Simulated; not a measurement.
**Band gap of MoS2 (layers cut from the bulk crystal) from density functionals to GW**

What gap does each level of theory give for MoS2 (layers cut from the bulk crystal), and in what time?

Program: an electronic-structure code. Level of theory: density functionals, hybrids and G0W0, plane waves, PAW. Results are calculated unless marked as measured.

Most raw output is cut from this account.

## (1) The structure

The cell holds 6 atoms: 4 S and 2 Mo. Its edges and angles: a = 3.116 Å, b = 3.116 Å, c = 41.100 Å, α = 90.0°, β = 90.0°, γ = 120.0°. It derives from MoS2. Regions: layer 1, 3 atoms (2 S and 1 Mo); layer 2, 3 atoms (2 S and 1 Mo). Vacuum lies along c.

The structure was relaxed with PBEsol-D3(BJ). At the settings of the band run the largest force is still 0.10 eV/Å. The runs that relaxed it are not among those shown. The default PAW set here is soft_2. Its files were made with PBE. The Coulomb interaction is cut off across the vacuum.

## (2) PBEsol on the 9×9×1 mesh

Levels along a band path and on the mesh show where this functional puts the band edges.

This step: DFT, PBEsol, plane waves, PAW.

input.yaml reads:

```yaml
crystal:
  lattice:
    - [3.1159354134, 0.0, 0.0]
    - [-1.5579677067, 2.6984792245, 0.0]
    - [0.0, 0.0, 41.1]
  atoms:
    - { symbol: S, position: [0.75, 0.25, 0.3913035807] }
    - { symbol: Mo, position: [0.0833333333, 0.9166666667, 0.4293211698] }
    - { symbol: S, position: [0.75, 0.25, 0.4673199411] }
    - { symbol: S, position: [0.0833333333, 0.9166666667, 0.5326951637] }
    - { symbol: Mo, position: [0.4166666667, 0.5833333333, 0.5706364349] }
    - { symbol: S, position: [0.0833333333, 0.9166666667, 0.6086964193] }
  periodic: [true, true, false]
kpoints:
  mp_grid: { grid: [9, 9, 1] }
  band_path:
    path:
      - [0, 0, 0]
      - [0.5, 0, 0]
      - [0.3333333333333, 0.3333333333333, 0]
      - [0, 0, 0]
    npoints: 10
hamiltonian:
  xc: pbesol
scf:
  occupations: { method: fermi_dirac, width: 0.02 }
  n_extra_bands: 6
output:
  eigenvalues: true
  forces: true
  stress: true
  write_density: true
  write_potential: true
  elf: true
  volumetric_format: npy
```

Launch:

```
dft run input.yaml --threads 3 --pin off --max-ram 92160MiB --backend cuda --events-out ev --progress --plain --runs-dir out --devices 1 --max-vram 13GiB
```

Elapsed: 12 s, on 1 × NVIDIA H100 80GB HBM3 (shared by 6 runs) with 3 threads of AMD EPYC 7R13 (Zen 3), shared host; peak memory 1 GiB.

Numbers from this step:

| Property | Result |
| --- | --- |
| filled bands | 26 |
| gap | 0.9922 eV |
| valence top at | Γ |
| conduction bottom at | k = (0.167, 0.167, 0.000) |
| least direct gap | 1.770 eV |
| cell height | 41.10 Å |
| thickness between outer atoms | 8.935 Å |
| ionisation potential (top face) | 5.278 eV |
| electron affinity (top face) | 4.286 eV |

Over mesh and path the gap is 0.992 eV, from k = Γ to k = (0.167, 0.167, 0.000). The least direct gap found is 1.770 eV, at k = (0.333, 0.333, 0.000). On the 9×9×1 mesh alone the same run gives 1.063 eV, so that mesh misses an edge of PBEsol: 1.063 − 0.992 = +0.071 eV. The program's warnings for this run: xc potential rough in thin density.

## (3) PBEsol+SOC on the 9×9×1 mesh

This run has two-component orbitals with spin-orbit coupling.

This step: DFT, PBEsol with spin-orbit coupling, plane waves, PAW.

input.yaml, the sections that differ from step 2:

```yaml
kpoints:
  mp_grid: { grid: [9, 9, 1] }
  band_path:
    path:
      - [0.0, 0.0, 0.0]
      - [0.5, 0.0, 0.0]
      - [0.3333333333, 0.3333333333, 0.0]
      - [0.1666666667, 0.1666666667, 0.0]
    npoints: 1
scf:
  occupations: { method: fermi_dirac, width: 0.02 }
  n_extra_bands: 12
magnetization:
  noncollinear: true
  spin_orbit: true
output:
  eigenvalues: true
  forces: true
  stress: true
# crystal, hamiltonian: as in step 2
```

Run time: 11 s. Hardware: 1 × NVIDIA H100 80GB HBM3 (shared by 6 runs) with 3 threads; peak memory 1.1 GiB; 13 s of CPU time.

This step gave:

```yaml
gap: 0.9674 eV
valence_top_at: Γ
conduction_bottom_at: k = (0.167, 0.167, 0.000)
least_direct_gap: 1.693 eV
cell_height: 41.10 Å
thickness_between_outer_atoms: 8.935 Å
ionisation_potential_top_face: 5.275 eV
electron_affinity_top_face: 4.307 eV
```

Over mesh and listed points the gap is 0.967 eV, from k = Γ to k = (0.167, 0.167, 0.000). The least direct gap found is 1.693 eV, at k = (0.333, 0.333, 0.000). On the 9×9×1 mesh alone the same run gives 1.039 eV, so that mesh misses an edge of PBEsol+SOC: 1.039 − 0.967 = +0.072 eV. PBEsol+SOC against PBEsol: 0.967 − 0.992 = −0.025 eV, with the same mesh, set of files (read in its fully relativistic form for the spin-orbit run) and cutoff, and both edges at the same k points. The spin-orbit run sees mesh and listed points alone, so its gap is an upper bound: the coupling can move an edge off these points, the more so as this crystal has no centre of inversion, and the change over the zone, its sign included where it is small, is not known.

## (4) HSE06 on the 9×9×1 mesh

HSE06 mixes in a quarter of exact exchange at short range.

This step: DFT, HSE06, plane waves, PAW.

Edit input.yaml of step 3 so:

```diff
@@ -23,12 +23,7 @@
 hamiltonian:
-  xc: pbesol
+  xc: hse06
 scf:
-  occupations: { method: fermi_dirac, width: 0.02 }
-  n_extra_bands: 12
-magnetization:
-  noncollinear: true
-  spin_orbit: true
+  occupations: { method: fixed }
+  n_extra_bands: 6
 output:
   eigenvalues: true
-  forces: true
-  stress: true
```

Elapsed: 61 s, on 1 × NVIDIA H100 80GB HBM3 (shared by 6 runs) with 3 threads; peak memory 2.3 GiB; 69 s of CPU time.

This step gave:

```
gap                             : 1.607 eV
valence top at                  : Γ
conduction bottom at            : k = (0.167, 0.167, 0.000)
least direct gap                : 2.264 eV
ionisation potential (top face) : 5.678 eV
electron affinity (top face)    : 4.071 eV
exact-exchange fraction         : 0.25
```

Over mesh and listed points the gap is 1.607 eV, from k = Γ to k = (0.167, 0.167, 0.000). The least direct gap found is 2.264 eV, at k = (0.333, 0.333, 0.000). On the 9×9×1 mesh alone the same run gives 1.627 eV, so that mesh misses an edge of HSE06: 1.627 − 1.607 = +0.020 eV. HSE06 against PBEsol: 1.607 − 0.992 = +0.615 eV, with the same mesh, files and cutoff, and both edges at the same k points.

## (5) G0W0@PBEsol, 9×9×1 mesh, 459 empty bands, screening to 70 eV

G0W0 replaces the xc potential by a self-energy built once from the orbitals of the start. Levels are corrected in the window of bands that the input names, at points of the mesh.

This step: G0W0 on PBEsol, plane waves, PAW.

Edit input.yaml of step 4 so:

```diff
@@ -15,15 +15,12 @@
   mp_grid: { grid: [9, 9, 1] }
-  band_path:
-    path:
-      - [0.0, 0.0, 0.0]
-      - [0.5, 0.0, 0.0]
-      - [0.3333333333, 0.3333333333, 0.0]
-      - [0.1666666667, 0.1666666667, 0.0]
-    npoints: 1
 hamiltonian:
-  xc: hse06
+  xc: pbesol
 scf:
   occupations: { method: fixed }
-  n_extra_bands: 6
-output:
-  eigenvalues: true
+  convergence: { dr2_threshold: 1.0e-10 }
+gw:
+  n_empty_bands: 459
+  ecut_chi: 70.0
+  qp_bands: [v2, c2]
+  qp_kpoints: band_edges
+  screening: { model: contour_deformation }
```

Wall time 2.3 min (1 × NVIDIA H100 80GB HBM3 (shared by 6 runs) with 3 threads); peak memory 2.3 GiB.

Numbers from this step:

* bands summed: 485
* plane waves in the screening matrix: 453
* G0W0 gap over the corrected points: 1.634 eV
* k of the valence top: 0, 0, 0
* k of the conduction bottom: 0.1111, 0.2222, 0
* starting gap on the mesh: 1.063 eV
* Z at the valence top: 0.7409
* Z at the conduction bottom: 0.7419
* least direct G0W0 gap over the corrected points: 2.380 eV

Over 10 of 12 irreducible mesh points the G0W0 gap is 1.634 eV, from k = Γ to k = (0.111, 0.222, 0.000). The PBEsol gap of this run on the mesh is 1.063 eV. The two states that bound the G0W0 gap lie that far apart at the start, so the correction of the gap is 1.634 − 1.063 = +0.571 eV.

## (6) The ladder

Each gap is the least one over the points named; times are wall times on shared hosts, not benchmarks. A G0W0 time includes the run's own self-consistent start. Runs with listed points see these and the mesh alone, so an edge that moves elsewhere is missed. Rows marked * are further runs, not shown as steps, whose inputs differ from the G0W0 step on the same start in the columns given; solver thresholds can differ too.

```tsv
level	mesh	files, cutoff	bands summed, screening	points	gap (eV)	valence top	conduction bottom	least direct gap (eV)	time
PBEsol	9×9×1	soft_2 PAW, 420 eV	-	mesh and path	0.992	Γ	(0.167, 0.167, 0.000)	1.770	12 s
PBEsol+SOC	9×9×1	soft_2 PAW, 420 eV	-	mesh and listed points	0.967	Γ	(0.167, 0.167, 0.000)	1.693	11 s
HSE06	9×9×1	soft_2 PAW, 420 eV	-	mesh and listed points	1.607	Γ	(0.167, 0.167, 0.000)	2.264	61 s
G0W0@PBEsol*	9×9×1	soft_2 PAW, 420 eV	209, 38 eV	10 of 12 irreducible mesh points	1.582	Γ	(0.111, 0.222, 0.000)	2.402	49 s
G0W0@PBEsol	9×9×1	soft_2 PAW, 420 eV	485, 70 eV	10 of 12 irreducible mesh points	1.634	Γ	(0.111, 0.222, 0.000)	2.380	2.3 min
```

## (7) Summary of results

```
PBEsol, over mesh and path                                            : 0.992 eV
PBEsol+SOC, over mesh and listed points                               : 0.967 eV
HSE06, over mesh and listed points                                    : 1.607 eV
G0W0@PBEsol (485 bands, 9×9×1), over 10 of 12 irreducible mesh points : 1.634 eV
known limits                                                          : finite bands, screening cutoff and k mesh; no spin-orbit coupling in G0W0; screening cutoff under 40 eV in some runs
```

The rows run from 0.967 eV (PBEsol+SOC) to 1.634 eV (G0W0@PBEsol (485 bands, 9×9×1)). They differ in bands and screening cutoff of G0W0 and the points over which the gap was sought as well as in level, so only pairs that share these are like for like. PBEsol+SOC against PBEsol: 0.967 − 0.992 = −0.025 eV, with the same mesh, set of files (read in its fully relativistic form for the spin-orbit run) and cutoff, and both edges at the same k points. The spin-orbit run sees mesh and listed points alone, so its gap is an upper bound: the coupling can move an edge off these points, the more so as this crystal has no centre of inversion, and the change over the zone, its sign included where it is small, is not known. HSE06 against PBEsol: 1.607 − 0.992 = +0.615 eV, with the same mesh, files and cutoff, and both edges at the same k points. G0W0@PBEsol (485 bands, 9×9×1) moves the gap of its own start on the mesh by 1.634 − 1.063 = +0.571 eV, between the same two levels. Over mesh and path, PBEsol puts the conduction bottom at k = (0.167, 0.167, 0.000), where no G0W0 correction was computed. The G0W0 gap over the whole zone is therefore not known from this run; at its settings it can only be equal to or under the 1.634 eV found, and no correction is carried over from another point. For the start itself the gap is 0.992 eV over mesh and path and 1.063 eV on the mesh of the G0W0 run. What spin-orbit coupling does to the G0W0 levels was not computed, so no sum with the G0W0 gap is formed. For G0W0@PBEsol: from 209 bands and 38 eV to 485 bands and 70 eV the gap moves by 1.634 − 1.582 = +0.052 eV; bands and screening cutoff rise together, so their parts are not told apart. Two runs can't test a law of convergence, so the limit is not known. The G0W0 runs are scalar-relativistic. No pair of G0W0 runs that differ in the mesh alone is shown (9×9×1 is a supercell whose nearest images lie 28 Å apart), so the error from the mesh is not known here. G0W0 is shown with one set of atomic data (soft_2 PAW), so the error from the files is not known here. A screening cutoff under 40 eV is crude: G0W0@PBEsol with 209 bands at 38 eV.

[Paths, hosts, dates, memory and timing lines, banners, echoed tables and standing remarks are left out of the program output.]

[Logs are printed without paths, hosts, clocks, repeated set-up lines and the standing remarks that a program may print on its own settings, such as how far it seeks lower states.]

[Runs of the session that timed out or met a known fault of the program may be left out.]

[Cells called generated may have been cut or substituted from an entry of the Crystallography Open Database or the Materials Project.]

[Hosts, paths, dates, database ids (printed as entryN), source tags and the programs' standing remarks are cut or masked in the printed files.]
